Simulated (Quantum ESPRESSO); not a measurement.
## Band extrema and thermoelectric coefficients of AlP

Wanted: the gap, valleys, effective masses and constant-relaxation-time transport of AlP.

Program: Quantum ESPRESSO 7.5. Level of theory: DFT LDA, scalar-relativistic, plane waves, PseudoDojo norm-conserving pseudopotentials. Results are calculated unless marked as measured.

## (1) The structure

It takes space group P6_3mc (No. 186, hexagonal). The conventional cell has a = 3.863 Å, b = 3.863 Å, c = 6.341 Å, α = 90.00°, β = 90.00°, γ = 120.00°. Nearest to Al lie 4 P at 2.37 to 2.38 Å. Nearest to P lie 4 Al at 2.37 to 2.38 Å. Farther neighbours are not listed.

## (2) A first look on a coarse mesh

A coarse mesh with broad smearing shows cheaply whether there is a gap and how far the cell is from rest. The later settings follow from it.

File probe.in:

```
&control
   calculation = 'scf'
   prefix = 'x'
   outdir = './tmp'
   pseudo_dir = './pseudo'
   tprnfor = .true.
   tstress = .true.
   verbosity = 'high'
/
&system
   ibrav = 0
   nat = 4
   ntyp = 2
   ecutwfc = 48.0
   occupations = 'smearing'
   smearing = 'gaussian'
   degauss = 0.01
/
&electrons
   conv_thr = 1.0d-07
   mixing_beta = 0.7
   electron_maxstep = 100
/
ATOMIC_SPECIES
 Al     26.9815  Al.upf
 P      30.9738  P.upf
CELL_PARAMETERS angstrom
     3.863482691    0.000000000    0.000000000
    -1.931741345    3.345874157    0.000000000
     0.000000000    0.000000000    6.341443000
ATOMIC_POSITIONS crystal
 Al     0.333333333   0.666666667   0.000069000
 Al     0.666666667   0.333333333   0.500069000
 P      0.333333333   0.666666667   0.374931000
 P      0.666666667   0.333333333   0.874931000
K_POINTS automatic
 6 6 4 0 0 0
```

Started as:

```console
OMP_NUM_THREADS=1 mpirun -n 4 pw.x -nk 4 -in probe.in > probe.out
```

What it wrote:

```text
Program PWSCF v.7.5

     This program is part of the open-source Quantum ESPRESSO suite
     for quantum simulation of materials; please cite
         "P. Giannozzi et al., J. Phys.:Condens. Matter 21 395502 (2009);
         "P. Giannozzi et al., J. Phys.:Condens. Matter 29 465901 (2017);
         "P. Giannozzi et al., J. Chem. Phys. 152 154105 (2020);
     in publications or presentations arising from this work. More details at

     Message from routine setup:
     using ibrav=0 with symmetry is DISCOURAGED, use correct ibrav instead

     G-vector sticks info
     --------------------
     sticks:   dense  smooth     PW     G-vecs:    dense   smooth      PW
     Sum         703     703    211                24767    24767    4007

     Using Slab Decomposition

     bravais-lattice index     =            0
     lattice parameter (alat)  =       7.3009  a.u.
     unit-cell volume          =     553.1887 (a.u.)^3
     number of atoms/cell      =            4
     number of atomic types    =            2
     number of electrons       =        16.00
     number of Kohn-Sham states=           12
     kinetic-energy cutoff     =      48.0000  Ry
     charge density cutoff     =     192.0000  Ry
     scf convergence threshold =      1.0E-07
     mixing beta               =       0.7000
     number of iterations used =            8  plain     mixing
     Exchange-correlation= SLA  PW   NOGX NOGC
                           (   1   4   0   0   0   0   0)

     celldm(1)=   7.300924  celldm(2)=   0.000000  celldm(3)=   0.000000
     celldm(4)=   0.000000  celldm(5)=   0.000000  celldm(6)=   0.000000

     crystal axes: (cart. coord. in units of alat)
               a(1) = (   1.000000   0.000000   0.000000 )
               a(2) = (  -0.500000   0.866025   0.000000 )
               a(3) = (   0.000000   0.000000   1.641380 )

     reciprocal axes: (cart. coord. in units 2 pi/alat)
               b(1) = (  1.000000  0.577350 -0.000000 )
               b(2) = (  0.000000  1.154701  0.000000 )
               b(3) = (  0.000000 -0.000000  0.609243 )

     PseudoPot. # 1 for Al read from file:
     ./pseudo/Al.upf
     Pseudo is Norm-conserving + core correction, Zval =  3.0
     Using radial grid of 1854 points,  6 beta functions with:
                l(1) =   0
                l(2) =   0
                l(3) =   1
                l(4) =   1
                l(5) =   2
                l(6) =   2

     PseudoPot. # 2 for P  read from file:
     ./pseudo/P.upf
     Pseudo is Norm-conserving + core correction, Zval =  5.0
     Using radial grid of 1298 points,  6 beta functions with:
                l(1) =   0
                l(2) =   0
                l(3) =   1
                l(4) =   1
                l(5) =   2
                l(6) =   2

     atomic species   valence    mass     pseudopotential
     Al                3.00    26.98150     Al( 1.00)
     P                 5.00    30.97380     P ( 1.00)

     12 Sym. Ops. (no inversion) found ( 6 have fractional translation)

                                    s                        frac. trans.

      isym =  1     identity

 cryst.   s( 1) = (     1          0          0      )
                  (     0          1          0      )
                  (     0          0          1      )

 cart.    s( 1) = (  1.0000000 -0.0000000  0.0000000 )
                  (  0.0000000  1.0000000  0.0000000 )
                  (  0.0000000  0.0000000  1.0000000 )

      isym =  2     180 deg rotation - cart. axis [0,0,1]

 cryst.   s( 2) = (    -1          0          0      )    f =(  0.0000000 )
                  (     0         -1          0      )       (  0.0000000 )
                  (     0          0          1      )       ( -0.5000000 )

 cart.    s( 2) = ( -1.0000000  0.0000000  0.0000000 )    f =(  0.0000000 )
                  (  0.0000000 -1.0000000  0.0000000 )       (  0.0000000 )
                  (  0.0000000  0.0000000  1.0000000 )       ( -0.8206900 )

      isym =  3      60 deg rotation - cryst. axis [0,0,1]

 cryst.   s( 3) = (     1          1          0      )    f =(  0.0000000 )
                  (    -1          0          0      )       (  0.0000000 )
                  (     0          0          1      )       ( -0.5000000 )

 cart.    s( 3) = (  0.5000000 -0.8660254  0.0000000 )    f =(  0.0000000 )
                  (  0.8660254  0.5000000  0.0000000 )       (  0.0000000 )
                  (  0.0000000  0.0000000  1.0000000 )       ( -0.8206900 )

      isym =  4      60 deg rotation - cryst. axis [0,0,-1]

 cryst.   s( 4) = (     0         -1          0      )    f =(  0.0000000 )
                  (     1          1          0      )       ( -0.0000000 )
                  (     0          0          1      )       ( -0.5000000 )

 cart.    s( 4) = (  0.5000000  0.8660254  0.0000000 )    f =(  0.0000000 )
                  ( -0.8660254  0.5000000  0.0000000 )       ( -0.0000000 )
                  (  0.0000000  0.0000000  1.0000000 )       ( -0.8206900 )

      isym =  5     120 deg rotation - cryst. axis [0,0,1]

 cryst.   s( 5) = (     0          1          0      )
                  (    -1         -1          0      )
                  (     0          0          1      )

 cart.    s( 5) = ( -0.5000000 -0.8660254  0.0000000 )
                  (  0.8660254 -0.5000000  0.0000000 )
                  (  0.0000000  0.0000000  1.0000000 )

      isym =  6     120 deg rotation - cryst. axis [0,0,-1]

 cryst.   s( 6) = (    -1         -1          0      )
                  (     1          0          0      )
                  (     0          0          1      )

 cart.    s( 6) = ( -0.5000000  0.8660254  0.0000000 )
                  ( -0.8660254 -0.5000000  0.0000000 )
                  (  0.0000000  0.0000000  1.0000000 )

      isym =  7     inv. 180 deg rotation - cart. axis [0,1,0]

 cryst.   s( 7) = (     1          0          0      )    f =(  0.0000000 )
                  (    -1         -1          0      )       (  0.0000000 )
                  (     0          0          1      )       ( -0.5000000 )

 cart.    s( 7) = (  1.0000000 -0.0000000  0.0000000 )    f =(  0.0000000 )
                  (  0.0000000 -1.0000000  0.0000000 )       (  0.0000000 )
                  (  0.0000000  0.0000000  1.0000000 )       ( -0.8206900 )

      isym =  8     inv. 180 deg rotation - cart. axis [1,0,0]

 cryst.   s( 8) = (    -1          0          0      )
                  (     1          1          0      )
                  (     0          0          1      )

 cart.    s( 8) = ( -1.0000000  0.0000000  0.0000000 )
[...]
occupation numbers
[...]
k = 0.0000-0.5774 0.0000 (  3118 PWs)   bands (ev):

[...]
occupation numbers
[...]
k = 0.0000-0.5774 0.1523 (  3114 PWs)   bands (ev):

[...]
occupation numbers
[...]
k = 0.0000-0.5774-0.3046 (  3112 PWs)   bands (ev):

[...]
occupation numbers
[...]
k = 0.1667 0.2887 0.0000 (  3112 PWs)   bands (ev):

[...]
occupation numbers
[...]
k = 0.1667 0.2887 0.1523 (  3102 PWs)   bands (ev):

[...]
occupation numbers
[...]
k = 0.1667 0.2887-0.3046 (  3110 PWs)   bands (ev):

[...]
occupation numbers
[...]
k = 0.1667 0.4811 0.0000 (  3098 PWs)   bands (ev):

[...]
occupation numbers
[...]
k = 0.1667 0.4811 0.1523 (  3118 PWs)   bands (ev):

[...]
occupation numbers
[...]
k = 0.1667 0.4811-0.3046 (  3120 PWs)   bands (ev):

    -4.7492  -4.7492  -0.3309  -0.3309   2.2176   2.2176   3.4295   3.4295
     7.7622   7.7622   9.1652   9.1652

     occupation numbers
     1.0000   1.0000   1.0000   1.0000   1.0000   1.0000   1.0000   1.0000
     0.0000   0.0000   0.0000   0.0000

          k = 0.3333 0.5774 0.0000 (  3108 PWs)   bands (ev):

    -4.5571  -4.5571   0.2017   0.2017   0.7282   2.2491   2.2491   2.4155
     6.9747  10.8802  10.8809  10.9312

     occupation numbers
     1.0000   1.0000   1.0000   1.0000   1.0000   1.0000   1.0000   1.0000
     0.0000   0.0000   0.0000   0.0000

          k = 0.3333 0.5774 0.1523 (  3105 PWs)   bands (ev):

    -4.5311  -4.5311  -0.1580  -0.1580   0.9007   2.0434   2.9303   2.9303
     7.7354   8.9939   8.9939  10.8195

     occupation numbers
     1.0000   1.0000   1.0000   1.0000   1.0000   1.0000   1.0000   1.0000
     0.0000   0.0000   0.0000   0.0000

          k = 0.3333 0.5774-0.3046 (  3114 PWs)   bands (ev):

    -4.5041  -4.5041  -0.4220  -0.4220   1.3874   1.3874   3.6322   3.6322
     7.8581   7.8581   9.4694   9.4694

     occupation numbers
     1.0000   1.0000   1.0000   1.0000   1.0000   1.0000   1.0000   1.0000
     0.0000   0.0000   0.0000   0.0000

     the Fermi energy is     5.9278 ev

!    total energy              =     -37.44623229 Ry
     estimated scf accuracy    <          5.6E-09 Ry
     smearing contrib. (-TS)   =      -0.00000000 Ry
     internal energy E=F+TS    =     -37.44623229 Ry

     The total energy is F=E-TS. E is the sum of the following terms:
     one-electron contribution =       6.24445822 Ry
     hartree contribution      =       3.73055957 Ry
     xc contribution           =     -12.66951789 Ry
     ewald contribution        =     -34.75173218 Ry

     convergence has been achieved in   8 iterations

     Forces acting on atoms (cartesian axes, Ry/au):

     atom    1 type  1   force =     0.00000000    0.00000000   -0.00017910
     atom    2 type  1   force =    -0.00000000   -0.00000000   -0.00017910
     atom    3 type  2   force =    -0.00000000    0.00000000    0.00017910
     atom    4 type  2   force =     0.00000000    0.00000000    0.00017910
     The non-local contrib.  to forces
     atom    1 type  1   force =     0.00000000    0.00000000    0.00270135
     atom    2 type  1   force =     0.00000000    0.00000000    0.00270135
     atom    3 type  2   force =     0.00000000    0.00000000   -0.00073216
     atom    4 type  2   force =    -0.00000000   -0.00000000   -0.00073216
     The ionic contribution  to forces
     atom    1 type  1   force =     0.00000000   -0.00000000    0.03737558
     atom    2 type  1   force =    -0.00000000    0.00000000    0.03737558
     atom    3 type  2   force =     0.00000000   -0.00000000   -0.03737558
     atom    4 type  2   force =    -0.00000000    0.00000000   -0.03737558
     The local contribution  to forces
     atom    1 type  1   force =    -0.00000000    0.00000000   -0.03998506
     atom    2 type  1   force =     0.00000000   -0.00000000   -0.03998507
     atom    3 type  2   force =     0.00000000   -0.00000000    0.03819494
     atom    4 type  2   force =    -0.00000001    0.00000001    0.03819494
     The core correction contribution to forces
[...]
The Hubbard contrib.    to forces
     atom    1 type  1   force =     0.00000000    0.00000000    0.00000000
     atom    2 type  1   force =     0.00000000    0.00000000    0.00000000
     atom    3 type  2   force =     0.00000000    0.00000000    0.00000000
     atom    4 type  2   force =     0.00000000    0.00000000    0.00000000
     The SCF correction term to forces
     atom    1 type  1   force =     0.00000000   -0.00000000    0.00000059
     atom    2 type  1   force =    -0.00000000    0.00000000    0.00000059
     atom    3 type  2   force =     0.00000000   -0.00000000    0.00000021
     atom    4 type  2   force =    -0.00000000    0.00000000    0.00000021

     Total force =     0.000358     Total SCF correction =     0.000001

     Computing stress (Cartesian axis) and pressure

          total   stress  (Ry/bohr**3)                   (kbar)     P=      -21.62
  -0.00014629   0.00000000  -0.00000000          -21.52        0.00       -0.00
   0.00000000  -0.00014629  -0.00000000            0.00      -21.52       -0.00
   0.00000000   0.00000000  -0.00014826            0.00        0.00      -21.81

     kinetic stress (kbar)   2404.82     -0.00      0.00
                               -0.00   2404.82      0.00
                                0.00      0.00   2403.71

     local   stress (kbar)   -879.33     -0.00      0.00
                               -0.00   -879.33     -0.00
                                0.00     -0.00  -1014.51

     nonloc. stress (kbar)   2196.00     -0.00      0.00
                               -0.00   2196.00      0.00
                                0.00     -0.00   2188.98

     hartree stress (kbar)    315.75      0.00     -0.00
                                0.00    315.75     -0.00
                               -0.00     -0.00    360.54

     exc-cor stress (kbar)   -173.69      0.00      0.00
                                0.00   -173.69      0.00
                                0.00      0.00   -173.69

     corecor stress (kbar)   -772.08     -0.00      0.00
                               -0.00   -772.08     -0.00
                                0.00     -0.00   -771.55

     ewald   stress (kbar)  -3112.98      0.00     -0.00
                                0.00  -3112.98      0.00
                               -0.00      0.00  -3015.28

     hubbard stress (kbar)      0.00      0.00      0.00
                                0.00      0.00      0.00
                                0.00      0.00      0.00

     DFT-D   stress (kbar)      0.00      0.00      0.00
[...]
XDM     stress (kbar)      0.00      0.00      0.00
[...]
dft-nl  stress (kbar)      0.00      0.00      0.00
                                0.00      0.00      0.00
                                0.00      0.00      0.00

     TS-vdW  stress (kbar)      0.00      0.00      0.00
                                0.00      0.00      0.00
                                0.00      0.00      0.00

     MDB     stress (kbar)      0.00      0.00      0.00
                                0.00      0.00      0.00
                                0.00      0.00      0.00

     3D-RISM stress (kbar)      0.00      0.00      0.00
                                0.00      0.00      0.00
                                0.00      0.00      0.00

     Writing all to output data dir ./tmp/x.save/ :
     XML data file, charge density, pseudopotentials, collected wavefunctions

   JOB DONE.
```

The job ended after 4.8 s (4 MPI ranks of Arm Neoverse V1, shared host; peak memory 0.08 GiB; 19 s of CPU time).

Numbers from this step:

```yaml
free_energy: -509.4819 eV
energy_per_atom: -127.3705 eV
volume_per_atom: 20.49 Å³
pressure: -2.162 GPa
gap_on_the_ground_state_mesh: 1.807 eV
```

The cell starts stretched (-2.2 GPa), and the mesh shows a gap of 1.81 eV.

[end of part 1 of 6]

[Launcher and loader lines and one remark on files are left out of these logs.]

[Logs are printed without paths, hosts, clocks, repeated set-up lines and the standing remarks that a program may print on its own settings, such as how far it seeks lower states.]

[Hosts, paths, dates, database ids (printed as entryN), source tags and the programs' standing remarks are cut or masked in the printed files.]
